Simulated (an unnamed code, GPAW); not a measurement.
# Energy-loss spectra of VO2 (model structure) at finite momentum

What would EELS show for VO2 (model structure) at finite q? The cell was made here by substitution or stacking, whether or not such a phase is known. The cell is first relaxed with the unnamed code.

Main program and level: GPAW 26.7.0; DFT, revPBE, plane-wave PAW (GPAW data sets), scalar-relativistic, RPA, finite momentum transfer.

### 1. Set-up

The cell holds 3 atoms: 1 V and 2 O. Cell: a = 2.571 Å, b = 2.571 Å, c = 28.578 Å, α = 90.0°, β = 90.0°, γ = 120.0°. All S replaced by O in a single layer of VS2. Vacuum lies along c. The height across the vacuum is the one that the program set for its solve, not the one typed.

### 2. Relaxation

The structure was built or cut out here, so it is relaxed before any spectrum is computed.

This step: DFT, revPBE, plane-wave PAW, default files, scalar-relativistic, relaxation (unnamed code).

The input, input.yaml:

```yaml
crystal:
  lattice:
    - [2.5713309476, -2.9e-09, 0.0]
    - [-1.2856654713, 2.2268379236, 0.0]
    - [0.0, 0.0, 18.96166474]
  atoms:
    - { symbol: V, position: [0.0, 0.0, 0.5], spin: 2.0 }
    - { symbol: O, position: [0.3333333333, 0.6666666667, 0.56299323] }
    - { symbol: O, position: [0.3333333333, 0.6666666667, 0.43700677] }
  periodic: [true, true, false]
magnetization:
  spin_polarized: true
kpoints:
  mp_grid: { grid: [10, 10, 1] }
scf:
  occupations: { method: fermi_dirac, width: 0.05 }
hamiltonian:
  xc: revpbe
output:
  forces: true
  stress: true
  write_density: true
  write_potential: true
  elf: true
  volumetric_format: npy
relax:
  f_tol: 0.02
  max_steps: 50
  cell: {}
```

Started as:

```console
dft run input.yaml --threads 1 --pin off --max-ram 4096MiB --backend cpu --events-out ev --progress --plain --runs-dir out
```

Numbers of over 12 decimals in the logs are rounded to 6 here.

Log:

```text
[...]
cell:  # Å, volume = 188.1061 Å³
    - [2.756903, -3.102190073058316e-9, 0]
    - [-1.378452, 2.387548, 0]
    - [0, 0, 28.577826]
  atoms:
    - { symbol: V, position: [-4.934324553817781e-17, -2.4671622769088907e-17, 0.331755] }
    - { symbol: O, position: [0.333333, 0.666667, 0.371544] }
    - { symbol: O, position: [0.333333, 0.666667, 0.291966] }
[key lines of the parts left out:]
SCF converged after 6 iterations
Magnetization: 0.6430 μB (12.8215 up, 12.1785 down)
Free energy (F): -4054.329934 eV
Fermi energy:    -7.463599 eV
P = ½ c Tr σ = 0.0059 N/m
```

It took 73 s on 1 thread of Arm Neoverse V2, shared host; peak memory 0.44 GiB.

With the open boundary the program solves in a cell lengthened to 28.6 Å along the normal; volumes below are of that cell.

Step by step:

```csv
step,energy less that of the first step (eV),largest force component (eV/Å),volume (Å³)
1,0.0000,0.5619,163.63
2,-0.4907,0.6610,179.98
3,-0.5326,0.2855,184.66
4,-0.5363,0.0117,186.12
5,-0.5362,0.0002,186.24
6*,-0.5830,0.0070,186.24
7,-0.5844,0.0009,187.91
8,-0.5842,0.0002,188.11
9*,-0.5856,0.0001,188.11
```

Relaxation steps marked * repeat the geometry before them on a plane-wave basis chosen anew for their cell, so energy and pressure can jump there.

The run keeps the 12 symmetry operations that it works with, so distortions that break them were not tested.

```csv
cell as run,before,after,change
a (Å),2.571,2.757,+7.2 %
b (Å),2.571,2.757,+7.2 %
```

The atoms that moved most (Å, along periodic axes as changes of fractional coordinates times the final cell, across vacuum about the mean position):

```csv
atom,dx,dy,dz,length
O2,0.000,0.000,-0.057,0.057
O3,0.000,0.000,0.057,0.057
```

Final coordinates:

```cif
data_structure
_symmetry_space_group_name_H-M 'P 1'
_symmetry_Int_Tables_number 1
_cell_length_a 2.7569
_cell_length_b 2.7569
_cell_length_c 28.5778
_cell_angle_alpha 90.000
_cell_angle_beta 90.000
_cell_angle_gamma 120.000
_cell_volume 188.11
loop_
_atom_site_label
_atom_site_type_symbol
_atom_site_fract_x
_atom_site_fract_y
_atom_site_fract_z
_atom_site_occupancy
V1 V 0.00000 0.00000 0.33175 1
O2 O 0.33333 0.66667 0.37154 1
O3 O 0.33333 0.66667 0.29197 1
```

The relaxation ends with a largest force component of 1.3e-4 eV/Å.

### 3. Ground state

First the ground state: is it a metal or has it a gap?

This step: DFT, revPBE, plane-wave PAW (GPAW data sets), scalar-relativistic, ground state (GPAW 26.7.0).

The cell differs from the one that the last finished run ended in (c 28.578 → 18.962 Å).

The input, gs.py:

```python
from ase import Atoms
from ase.dft.bandgap import bandgap
from gpaw import GPAW, PW, FermiDirac

atoms = Atoms(['V', 'O', 'O'],
              cell=[[2.756903341519, -0.000000003080, 0.000000000000],
                    [-1.378451668092, 2.387548331074, 0.000000000000],
                    [0.000000000000, 0.000000000000, 18.961664740000]],
              scaled_positions=[[1.000000000000, 1.000000000000, 0.500000000000],
                                [0.333333333333, 0.666666666667, 0.559967629200],
                                [0.333333333333, 0.666666666667, 0.440032370800]],
              pbc=[True, True, False])
atoms.set_initial_magnetic_moments([2.0, 0.0, 0.0])
atoms.calc = GPAW(mode=PW(450), xc='revPBE', kpts={'size': (9, 9, 1), 'gamma': True},
                  occupations=FermiDirac(0.05), maxiter=150, txt='gs.txt')
print('energy (eV)', atoms.get_potential_energy())
print('Fermi level (eV)', atoms.calc.get_fermi_level())
print('valence electrons', atoms.calc.get_number_of_electrons())
print('gap (eV)', bandgap(atoms.calc, output=None)[0])
print('direct gap (eV)', bandgap(atoms.calc, direct=True, output=None)[0])
print('moments', atoms.get_magnetic_moments().round(3).tolist())
atoms.calc.write('gs.gpw')
```

Started as:

```console
OMP_NUM_THREADS=1 python gs.py
```

Log:

```text
__  _  _
 | _ |_)|_||  |
 |__||  | ||/\| - 26.7.0

Versions:
  Python: 3.12.14
  ASE:    3.29.0
  Numpy:  2.5.5
  Scipy:  1.18.1
  Libxc:  7.0.0

Input parameters:
  mode=PW(ecut=450.000000),
  kpts=MonkhorstPack(size=(9, 9, 1), gamma=True),
  maxiter=150,
  occupations=Occupations(name='fermi-dirac', width=0.05, fixmagmom=False),
  xc=XC(name='revPBE')

Diagonalizing LCAO Hamiltonian
Converting LCAO to pw mode

[...]
|          5 |       -22.104 |     1.000 |       -22.111 |     1.000 |
[...]
|         19 |         2.847 |     0.000 |         2.937 |     0.000 |
|         20 |         3.648 |     0.000 |         3.738 |     0.000 |

No gap
No difference between direct/indirect transitions
vacuum-level: 3.252  # V

--- standard output ---
energy (eV) -22.189773
Fermi level (eV) -4.201315
valence electrons 25.0
gap (eV) 0.0
direct gap (eV) 0.0
moments [0.64, -0.009, -0.009]
[key lines of the parts left out:]
Converged in 14 steps
Free energy:     -22.196842
dipole moment: (-4.322194, -5.306773, 0.000005)  # |e|*Ang
```

Read-outs, printed or worked out from the files:

| Property | Result |
| --- | --- |
| energy | -22.19 eV |
| Fermi energy | -4.201 eV |
| electrons | 25 |
| site moments | 0.64, -0.009, -0.009 μB |

There are states at the Fermi level within the smearing, so the occupations stay smeared.

### 4. Bands for the response

At the fixed density, many empty bands are solved on the mesh of the response, since the spectrum sums over them.

This step: DFT, revPBE, plane-wave PAW (GPAW data sets), scalar-relativistic, bands at fixed density (GPAW 26.7.0).

The input, nscf.py:

```python
from ase.dft.bandgap import bandgap
from gpaw import GPAW, FermiDirac

calc = GPAW('gs.gpw').fixed_density(kpts={'size': (32, 32, 1), 'gamma': True}, nbands=47, convergence={'bands': 41},
                                    occupations=FermiDirac(0.05), txt='nscf.txt')
print('gap (eV)', bandgap(calc, output=None)[0])
print('direct gap (eV)', bandgap(calc, direct=True, output=None)[0])
print('top band over the Fermi level (eV)', min(calc.get_eigenvalues(kpt=k)[40] for k in range(len(calc.get_ibz_k_points()))) - calc.get_fermi_level())
calc.write('full.gpw', mode='all')
```

Started as:

```console
OMP_NUM_THREADS=1 python nscf.py
```

Log:

```text
Diagonalizing LCAO Hamiltonian
Converting LCAO to pw mode
convergence criteria:
- Maximum integral of absolute [eigenst]ate change: 4e-08 eV^2 / valence electron
maximum number of iterations: 150

SCF iterations
|iter     |      energy | eigst |  dens |  magmom |
|iter:   1||             | +3.35 |       |  +0.7178|
|iter:   2||             | +2.05 |       |  +0.7178|
|iter:   3||             | +1.21 |       |  +0.7178|
[...]
|iter:  14||             | -6.80 |       |  +0.7178|
|iter:  15||             | -7.33 |       |  +0.7178|
|iter:  16||             | -7.97c|       |  +0.7178|
SCF steps: 16
  __  _  _
 | _ |_)|_||  |
 |__||  | ||/\| - 26.7.0

Versions:
  Python: 3.12.14
  ASE:    3.29.0
  Numpy:  2.5.5
  Scipy:  1.18.1
  Libxc:  7.0.0

Input parameters:
  mode=PW(ecut=450.000000),
  convergence={'bands': 41},
  gpts=array([14, 14, 96]),
  kpts=MonkhorstPack(size=(32, 32, 1), gamma=True),
  maxiter=150,
  nbands=47,
  occupations=Occupations(name='fermi-dirac', width=0.05, fixmagmom=False),
  parallel={},
  xc=XC(name='revPBE')

--- standard output ---
gap (eV) 0.0
direct gap (eV) 0.0
top band over the Fermi level (eV) 20.729228
```

### 5. Loss at finite momentum

At finite momentum transfer the loss function −Im 1/ε shows plasmons and single-particle transitions.

This step: DFT, revPBE, plane-wave PAW (GPAW data sets), scalar-relativistic, RPA, finite momentum transfer (GPAW 26.7.0).

The input, eels.py:

```python
import numpy as np
from gpaw.response.df import DielectricFunction

df = DielectricFunction('full.gpw', frequencies={'type': 'nonlinear', 'domega0': 0.03, 'omega2': 8},
                        ecut=50,
                        eta=0.15,
                        nbands=41,
                        truncation='2D',
                        txt='df.txt')
for i, q_c in enumerate([[0.0937500000, 0.0937500000, 0.0000000000], [0.2500000000, 0.2500000000, 0.0000000000], [0.5000000000, 0.5000000000, 0.0000000000]]):
    df.get_eels_spectrum(xc='RPA', q_c=np.array(q_c), filename=f'eels_{i}.csv')
```

Started as:

```console
OMP_NUM_THREADS=1 python eels.py
```

Log:

```text
Using integrator: PointIntegrator
NonLinearFrequencyDescriptor(from 0.000 to 96.040 eV, 537 points)
Nonperiodic BCs:  [False False  True]
Using integrator: PointIntegrator
NonLinearFrequencyDescriptor(from 0.000 to 96.040 eV, 537 points)
Nonperiodic BCs:  [False False  True]
Using integrator: PointIntegrator

Calculating chi0 body with:
    Ground state adapter containing:
    Number of spins: 2
    Number of kpoints: 1024
    Number of irreducible kpoints: 102
    Number of completely occupied states: 12
    Number of partially occupied states: 13

    Linear response parametrization:
    q_c: [0.09375, 0.09375, 0.0]
    Number of frequency points: 537
    Planewave cutoff: 50.0
    Number of bands: 41
    Number of planewaves: 111
    Broadening (eta): 0.15

Integrating chi0 body.

Symmetries of q_c:
    Direct symmetries (Uq -> q): 2
    Indirect symmetries (TUq -> q): 2
In total 4 allowed symmetries.

528 groups of equivalent kpoints. 48.4375% reduction.

Integral kind: spectral function
```

This step gave:

* centre of weight of the strongest loss peak in the window: 9.784 eV

The loss function −Im 1/ε(q,E) has structure finer than the step of the table below, so its rows give means over 1 eV, whole bins alone (the curve runs from 0 to 20.7 eV). Peaks (eV: height): q = 0.43 Å⁻¹ 9.8: 1.48; q = 1.14 Å⁻¹ 10.3: 0.392, 16.7: 0.162; q = 2.28 Å⁻¹ 7.0: 0.0201, 10.2: 0.0268, 13.1: 0.0843, 17.9: 0.0531.

The momentum lies along (0.50, 0.87, 0.00); shown as far as the bands summed reach, 21 eV; for a sheet the height is as the program scales it. The loss function −Im 1/ε(q,E) by energy loss; means over each step:

```csv
energy loss (eV),q = 0.43 Å⁻¹,q = 1.14 Å⁻¹,q = 2.28 Å⁻¹
1,0.0221,0.00188,0.00121
2,0.0189,0.00284,0.00256
3,0.0620,0.00775,0.00433
4,0.0488,0.0138,0.00767
5,0.0607,0.0267,0.0176
6,0.0671,0.0343,0.0168
7,0.0816,0.0320,0.0185
8,0.132,0.0355,0.0173
9,0.320,0.0530,0.0110
10,0.856,0.257,0.0183
11,0.327,0.194,0.0154
12,0.285,0.104,0.0226
13,0.268,0.122,0.0678
14,0.279,0.126,0.0374
15,0.307,0.125,0.0314
16,0.176,0.145,0.0385
17,0.169,0.151,0.0381
18,0.143,0.106,0.0471
19,0.164,0.0964,0.0419
20,0.205,0.0999,0.0439
```

### 6. Outcome

```json
{
  "centre of weight of the strongest loss peak in the window (loss at finite momentum, q = 0.43 per Å)": "9.78 eV"
}
```

In words: At q = 0.43 Å⁻¹ the loss function has distinct maxima near 9.8 eV and 14.7 eV. Heights and fine structure depend on the k-mesh and the broadening typed. The window ends at 21 eV, and stronger loss can lie above it. 

[Machine, clock and banner lines and Python warnings are left out of the logs.]

[Logs are printed without paths, hosts, clocks, repeated set-up lines and the standing remarks that a program may print on its own settings, such as how far it seeks lower states.]

[Hosts, paths, dates, database ids (printed as entryN), source tags and the programs' standing remarks are cut or masked in the printed files.]
